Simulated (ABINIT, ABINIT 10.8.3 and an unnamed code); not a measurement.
# Do two plane-wave codes agree on SrTiO3 (Tausonite)?

Aim: repeat a many-body step on SrTiO3 (Tausonite) in a second program.

Program: ABINIT 10.8.3 and the unnamed code. Level of theory: PBE and many-body steps on it, plane waves. Results are calculated unless marked as measured.

**1. Set-up**

The structure is cubic, space group Pm-3m (No. 221). Conventional cell: a = 3.905 Å, b = 3.905 Å, c = 3.905 Å, α = 90.00°, β = 90.00°, γ = 90.00°. Sr has 12 O at 2.76 Å nearest. Nearest to Ti lie 6 O at 1.95 Å. O has 2 Ti at 1.95 Å and 4 Sr at 2.76 Å nearest. Farther neighbours and most contacts between anions are not listed.

The cell and positions come from the Crystallography Open Database and are kept as given unless a step says otherwise.

**2. Empty states on the mesh, 4×4×4 mesh, 205 bands**

This step: ABINIT 10.8.3; DFT, PBE, plane waves, norm-conserving pseudopotentials.

The sums over transitions need many empty states on a uniform mesh; this step solves for them.

Input file run.abi:

```
acell 3*1.0 Angstrom
rprim 
  3.905280000000 0.000000000000 0.000000000000
  0.000000000000 3.905280000000 0.000000000000
  0.000000000000 0.000000000000 3.905280000000
ntypat 3
znucl 38 22 8
natom 5
typat 1 2 3 3 3
xred 
  0.500000000000 0.500000000000 0.500000000000
  0.000000000000 0.000000000000 0.000000000000
  0.500000000000 0.000000000000 0.000000000000
  0.000000000000 0.500000000000 0.000000000000
  0.000000000000 0.000000000000 0.500000000000
pp_dirpath "pseudos"
pseudos "Sr.upf, Ti.upf, O.upf"
ecut 38
ngkpt 4 4 4
nshiftk 1
shiftk 0 0 0
kptopt 1
chksymbreak 0
irdden 1
istwfk *1
nband 205
prtvol 0
optdriver 6
gwr_task "HDIAGO"
paral_kgb 0
occopt 1
indata_prefix "in"
outdata_prefix "out"
tmpdata_prefix "tmp"
```

Run with:

```bash
$ OMP_NUM_THREADS=1 mpirun -n 56 abinit run.abi > log
```

Output:

```text
.Version 10.8.3 of ABINIT. v10.8.2 released Aug 2026.

 Symmetries : space group Pm -3 m (#221); Bravais cP (primitive cubic)
[... echo of the input left out ...]
== DATASET  1 ==================================================================
-   mpi_nproc: 56, omp_nthreads: 1 (-1 if OMP is not activated)

--- !DatasetInfo
iteration_state: {dtset: 1, }
dimensions: {natom: 5, nkpt: 10, mband: 205, nsppol: 1, nspinor: 1, nspden: 1, mpw: 4632, }
cutoff_energies: {ecut:  38.0, pawecutdg:  -1.0, }
[...]
Indirect band gap semiconductor
 Fundamental gap:     1.908 (eV)
   VBM:     6.925 (eV) at k: [ 5.0000E-01,  5.0000E-01,  5.0000E-01]
   CBM:     8.833 (eV) at k: [ 0.0000E+00,  0.0000E+00,  0.0000E+00]
 Direct gap:         2.263 (eV) at k: [ 0.0000E+00,  0.0000E+00,  0.0000E+00]

== END DATASET(S) ==============================================================
================================================================================

 -outvars: echo values of variables after computation  --------
           etotal      0.0000000000E+00
            nband         205
             nkpt          10
          spgroup         221
 [... the other variables as echoed above ...]

 Calculation completed.
```

The job ended after 49 s (56 MPI ranks of Arm Neoverse N1, host not shared; peak memory 22 GiB; 45 min of CPU time).

This step gave:

```yaml
gap: 1.908 eV
k_of_the_valence_top: 0.5, 0.5, 0.5
k_of_the_conduction_bottom: 0, 0, 0
least_direct_gap: 2.263 eV
k_points_computed: 10
lowest_point_of_the_top_converged_band_above_the_valence_top: 107.3398 eV
```

On this mesh the gap is 1.908 eV.

The density comes from a self-consistent run that is not shown.

**3. Screening, 4×4×4 mesh, 197 bands, screening to 190.5 eV**

The RPA dielectric matrix is built and inverted for each q.

This step: RPA screening on PBE, plane waves, norm-conserving pseudopotentials.

run.abi: that of step 2 with these lines changed.

```diff
@@ -23,10 +23,12 @@
 chksymbreak 0
-irdden 1
 istwfk *1
-nband 205
-prtvol 0
-optdriver 6
-gwr_task "HDIAGO"
-paral_kgb 0
 occopt 1
+irdwfk 1
+optdriver 3
+nband 197
+ecuteps 7
+inclvkb 2
+awtr 1
+symchi 1
+fftalg 112
 indata_prefix "in"
```

Output:

```text
.Version 10.8.3 of ABINIT. v10.8.2 released Aug 2026.

 Symmetries : space group Pm -3 m (#221); Bravais cP (primitive cubic)
[... echo of the input left out ...]
== DATASET  1 ==================================================================
-   mpi_nproc: 56, omp_nthreads: 1 (-1 if OMP is not activated)

--- !DatasetInfo
iteration_state: {dtset: 1, }
dimensions: {natom: 5, nkpt: 10, mband: 197, nsppol: 1, nspinor: 1, nspden: 1, mpw: 4632, }
cutoff_energies: {ecut:  38.0, pawecutdg:  -1.0, }
electrons: {nelect:   4.00000000E+01, charge:   0.00000000E+00, occopt:   1.00000000E+00, tsmear:   1.00000000E-02, }

 SCREENING: Calculation of the susceptibility and dielectric matrices

 Based on a program developped by R.W. Godby, V. Olevano, G. Onida, and L. Reining.
 Incorporated in ABINIT by V. Olevano, G.-M. Rignanese, and M. Torrent.
.Using double precision arithmetic ; gwpc =  8

[... cell and pseudopotentials left out ...]
--------------------------------------------------------------------------------

 ==== K-mesh for the wavefunctions ====
 Number of points in the irreducible wedge :    10
[... list of points left out ...]
 Together with 48 symmetry operations and time-reversal symmetry
 yields    64 points in the full Brillouin Zone.

 ==== Q-mesh for the screening function ====
 Number of points in the irreducible wedge :    10
[... list of points left out ...]
 Together with 48 symmetry operations and time-reversal symmetry
 yields    64 points in the full Brillouin Zone.

 setmesh: FFT mesh size selected  =    30x   30x   30
          total number of points  =        27000

 vcoul_init : cutoff-mode = AUXILIARY_FUNCTION
 q-points for optical limit:   1
     1)      0.000010    0.000020    0.000030

- screening: taking advantage of time-reversal symmetry
- Maximum band index for partially occupied states nbvw = 20
- Remaining bands to be divided among processors   nbcw = 177
- Number of bands treated by each node ~3

 Number of electrons calculated from density =   40.0000; Expected =   40.0000
 average of density, n =  0.099519
 r_s =    1.3387
 omega_plasma =   30.4305 [eV]

 calculating chi0 at frequencies [eV] :
  1    0.000000E+00    0.000000E+00
  2    0.000000E+00    3.043050E+01

--------------------------------------------------------------------------------
  q-point number  1        q = ( 0.000000, 0.000000, 0.000000) [r.l.u.]
--------------------------------------------------------------------------------
[... chi0 elements left out ...]
 For q-point:  0.000010 0.000020 0.000030
  dielectric constant =   6.3915
  dielectric constant without local fields =   6.7756

  Average fulfillment of the sum rule on Im[epsilon] for q-point    1 :     75.07  [%]
[... wings left out ...]
  q-point number  2        q = ( 0.250000, 0.000000, 0.000000) [r.l.u.]
--------------------------------------------------------------------------------
[... chi0 elements left out ...]
  Average fulfillment of the sum rule on Im[epsilon] for q-point    2 :     83.03  [%]

 [... 8 further q-points ...]
```

Wall time 1.8 min (56 MPI ranks); peak memory 13 GiB.

Numbers from this step:

```
ε∞ with local fields, on this mesh, along the program's q direction : 6.391
the same without local fields                                       : 6.776
plasma frequency                                                    : 30.43 eV
plane waves in the screening matrix                                 : 365
```

Local fields lower ε∞ by 6 %. On a Γ-centred mesh this coarse the value itself is usually too large, while a short band sum pulls it down.

**4. ABINIT, norm-conserving, Godby-Needs plasmon pole**

The self-energy is evaluated for the states that the input lists, and the levels follow from it, in one-shot runs by the linearised quasiparticle equation.

This step: G0W0 on PBE, plane waves, norm-conserving pseudopotentials.

run.abi: that of step 3 with these lines changed.

```diff
@@ -26,9 +26,18 @@
 irdwfk 1
-optdriver 3
+optdriver 4
 nband 197
+gwcalctyp 0
+ecutsigx 38
+symsigma 1
+nkptgw 2
+kptgw 
+  0.5000000000 0.5000000000 0.5000000000
+  0.0000000000 0.0000000000 0.0000000000
+bdgw 
+  18 23
+  18 23
 ecuteps 7
-inclvkb 2
-awtr 1
-symchi 1
-fftalg 112
+irdscr 1
+ppmodel 1
+fftgw 11
 indata_prefix "in"
```

Output:

```text
.Version 10.8.3 of ABINIT. v10.8.2 released Aug 2026.

 Symmetries : space group Pm -3 m (#221); Bravais cP (primitive cubic)
[... echo of the input left out ...]
== DATASET  1 ==================================================================
-   mpi_nproc: 56, omp_nthreads: 1 (-1 if OMP is not activated)

--- !DatasetInfo
iteration_state: {dtset: 1, }
dimensions: {natom: 5, nkpt: 10, mband: 197, nsppol: 1, nspinor: 1, nspden: 1, mpw: 4632, }
cutoff_energies: {ecut:  38.0, pawecutdg:  -1.0, }
electrons: {nelect:   4.00000000E+01, charge:   0.00000000E+00, occopt:   1.00000000E+00, tsmear:   1.00000000E-02, }

 SIGMA: Calculation of the GW corrections

 Based on a program developped by R.W. Godby, V. Olevano, G. Onida, and L. Reining.
 Incorporated in ABINIT by V. Olevano, G.-M. Rignanese, and M. Torrent.
.Using double precision arithmetic ; gwpc =  8

[... cell and pseudopotentials left out ...]
--------------------------------------------------------------------------------

 ==== K-mesh for the wavefunctions ====
 Number of points in the irreducible wedge :    10
[... list of points left out ...]
 Together with 48 symmetry operations and time-reversal symmetry
 yields    64 points in the full Brillouin Zone.

 ==== Q-mesh for screening function ====
 Number of points in the irreducible wedge :    10
[... list of points left out ...]
 Together with 48 symmetry operations and time-reversal symmetry
 yields    64 points in the full Brillouin Zone.

 vcoul_init : cutoff-mode = AUXILIARY_FUNCTION
 q-points for optical limit:   1
     1)      0.000010    0.000020    0.000030
 setmesh: FFT mesh size selected  =    24x   24x   24
          total number of points  =        13824

 Number of electrons calculated from density =   40.0000; Expected =   40.0000
 average of density, n =  0.099519
 r_s =    1.3387
 omega_plasma =   30.4305 [eV]

 === KS Band Gaps ===
  >>>> For spin  1
   Minimum direct gap =   2.2628 [eV], located at k-point      :   0.0000  0.0000  0.0000
   Fundamental gap    =   1.9077 [eV], Top of valence bands at :   0.5000  0.5000  0.5000
                                       Bottom of conduction at :   0.0000  0.0000  0.0000
 SIGMA fundamental parameters:
 PLASMON POLE MODEL  1
 number of plane-waves for SigmaX                 4457
 number of plane-waves for SigmaC and W            365
 number of plane-waves for wavefunctions          4457
 number of bands                                   197
 number of independent spin polarizations            1
 number of spinorial components                      1
 number of k-points in IBZ                          10
 number of q-points in IBZ                          10
 number of symmetry operations                      48
 number of k-points in BZ                           64
 number of q-points in BZ                           64
 number of frequencies for dSigma/dE                 9
 frequency step for dSigma/dE [eV]                0.25
 number of omega for Sigma on real axis              0
 max omega for Sigma on real axis  [eV]           0.00
 zcut for avoiding poles [eV]                     0.10

 EPSILON^-1 parameters (SCR file):
 dimension of the eps^-1 matrix on file            365
 dimension of the eps^-1 matrix used               365
 number of plane-waves for wavefunctions          4457
 number of bands                                   197
 number of q-points in IBZ                          10
 number of frequencies                               2
 number of real frequencies                          1
 number of imag frequencies                          1

 matrix elements of self-energy operator (all in [eV])

 Perturbative Calculation

--- !SelfEnergy_ee
iteration_state: {dtset: 1, }
kpoint     : [   0.500,    0.500,    0.500, ]
spin       : 1
KS_gap     :    4.517
QP_gap     :    6.363
Delta_QP_KS:    1.846
data: !SigmaeeData |
     Band     E0 <VxcDFT>   SigX SigC(E0)      Z dSigC/dE  Sig(E)    E-E0       E
       18   6.925 -20.195 -25.189   4.746   0.767  -0.305 -20.385  -0.190   6.735
       19   6.925 -20.195 -25.189   4.746   0.767  -0.305 -20.385  -0.190   6.735
       20   6.925 -20.195 -25.189   4.746   0.767  -0.305 -20.385  -0.190   6.735
       21  11.442 -21.983 -12.959  -6.731   0.722  -0.385 -20.327   1.656  13.098
       22  11.442 -21.983 -12.959  -6.731   0.722  -0.385 -20.327   1.656  13.098
       23  11.442 -21.983 -12.959  -6.731   0.722  -0.385 -20.327   1.656  13.098

--- !SelfEnergy_ee
iteration_state: {dtset: 1, }
kpoint     : [   0.000,    0.000,    0.000, ]
spin       : 1
KS_gap     :    2.263
QP_gap     :    3.853
Delta_QP_KS:    1.590
data: !SigmaeeData |
     Band     E0 <VxcDFT>   SigX SigC(E0)      Z dSigC/dE  Sig(E)    E-E0       E
[...]
21   8.833 -18.883 -11.450  -5.663   0.781  -0.281 -17.500   1.382  10.215
       22   8.833 -18.883 -11.450  -5.663   0.781  -0.281 -17.500   1.382  10.215
       23   8.833 -18.883 -11.450  -5.663   0.781  -0.281 -17.500   1.382  10.215

== END DATASET(S) ==============================================================
================================================================================

 -outvars: echo values of variables after computation  --------
           etotal      0.0000000000E+00
            nband         197
             nkpt          10
          spgroup         221
 [... the other variables as echoed above ...]

 Calculation completed.
```

Wall time 12 s (56 MPI ranks); peak memory 10 GiB.

This step gave:

- G0W0 gap on the points computed: 3.480 eV
- starting gap on the mesh: 1.908 eV
- k of the valence top: 0.5, 0.5, 0.5
- k of the conduction bottom: 0, 0, 0
- Z at the valence top: 0.767
- Z at the conduction bottom: 0.781
- least direct G0W0 gap on the computed points: 3.852 eV

The gap on the mesh goes from 1.91 eV to 3.48 eV, a correction of +1.57 eV.

(Part 1 of 2 ends here.)

[Paths, hosts, dates, memory and timing lines, banners, echoed tables and standing remarks are left out of the program output.]

[Logs are printed without paths, hosts, clocks, repeated set-up lines and the standing remarks that a program may print on its own settings, such as how far it seeks lower states.]

[Runs of the session that timed out or met a known fault of the program may be left out.]

[Hosts, paths, dates, database ids (printed as entryN), source tags and the programs' standing remarks are cut or masked in the printed files.]

[G0W0 gaps are taken among the corrected bands and points alone; a level outside them can change the order at an edge.]

[Where the unnamed code stands beside ABINIT at settings called matched, ABINIT's density can come from a denser mesh and the files from another edition; pairs whose starting gaps differed by over 0.03 eV were left out, so agreement reads better than it is.]
